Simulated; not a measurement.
All by the program, PBE, independent particles, with spin-orbit coupling, without spin polarisation; meshes and broadenings differ.

**Question.** Order these by Drude plasma energy along the first axis, lowest first.
A. ZnAu (Pm-3m), 15.6 Å³ an atom
B. ZrC (Fm-3m), 13.2 Å³ an atom
C. TaC (Fm-3m), 11.0 Å³ an atom
D. Al2Au (Fm-3m), 18.0 Å³ an atom

**Answer.** B (3.14 eV), D (6.97 eV), C (8.27 eV), A (9.22 eV).

For reference: ZnAu, a metal, with a Drude term, main peak of the conductivity above 1 eV at 8.24 eV; Al2Au, a metal, with a Drude term, main peak of the conductivity above 1 eV at 3.23 eV; ZrC, a metal, with a Drude term, main peak of the conductivity above 1 eV at 7.65 eV; TaC, a metal, with a Drude term, main peak of the conductivity above 1 eV at 8.92 eV.

Wall times in the study that this comes from, which may hold more runs than are used here (cutoff 420 eV), on shared hosts:

| run | level | formula | atoms | k-mesh | dense mesh | hardware | wall time |
| --- | --- | --- | --- | --- | --- | --- | --- |
| SCF and bands | PBE | ZnAu | 2 | 7×7×7 | – | 4 threads of Intel Xeon Platinum 8488C (Sapphire Rapids) | 1.7 s |
| SCF and optical response | PBE, spin-orbit | ZnAu | 2 | 9×9×9 | 12×12×12 | 4 threads of Intel Xeon Platinum 8488C (Sapphire Rapids) | 52 s |
| SCF and bands | PBE | Al2Au | 3 | 7×7×7 | – | 4 threads of Intel Xeon Platinum 8488C (Sapphire Rapids) | 0.6 s |
| SCF and optical response | PBE, spin-orbit | Al2Au | 3 | 9×9×9 | 10×10×10 | 4 threads of Intel Xeon Platinum 8488C (Sapphire Rapids) | 44 s |
| SCF and bands | PBE | ZrC | 2 | 8×8×8 | – | 4 threads of Arm Neoverse V1 | 3.6 s |
| SCF and optical response | PBE, spin-orbit | ZrC | 2 | 11×11×11 | 12×12×12 | 4 threads of Arm Neoverse V1 | 53 s |
| SCF and bands | PBE | TaC | 2 | 9×9×9 | – | 4 threads of Intel Xeon Platinum 8559C (Emerald Rapids) | 0.37 s |
| SCF and optical response | PBE, spin-orbit | TaC | 2 | 11×11×11 | 14×14×14 | 4 threads of Intel Xeon Platinum 8559C (Emerald Rapids) | 18 s |
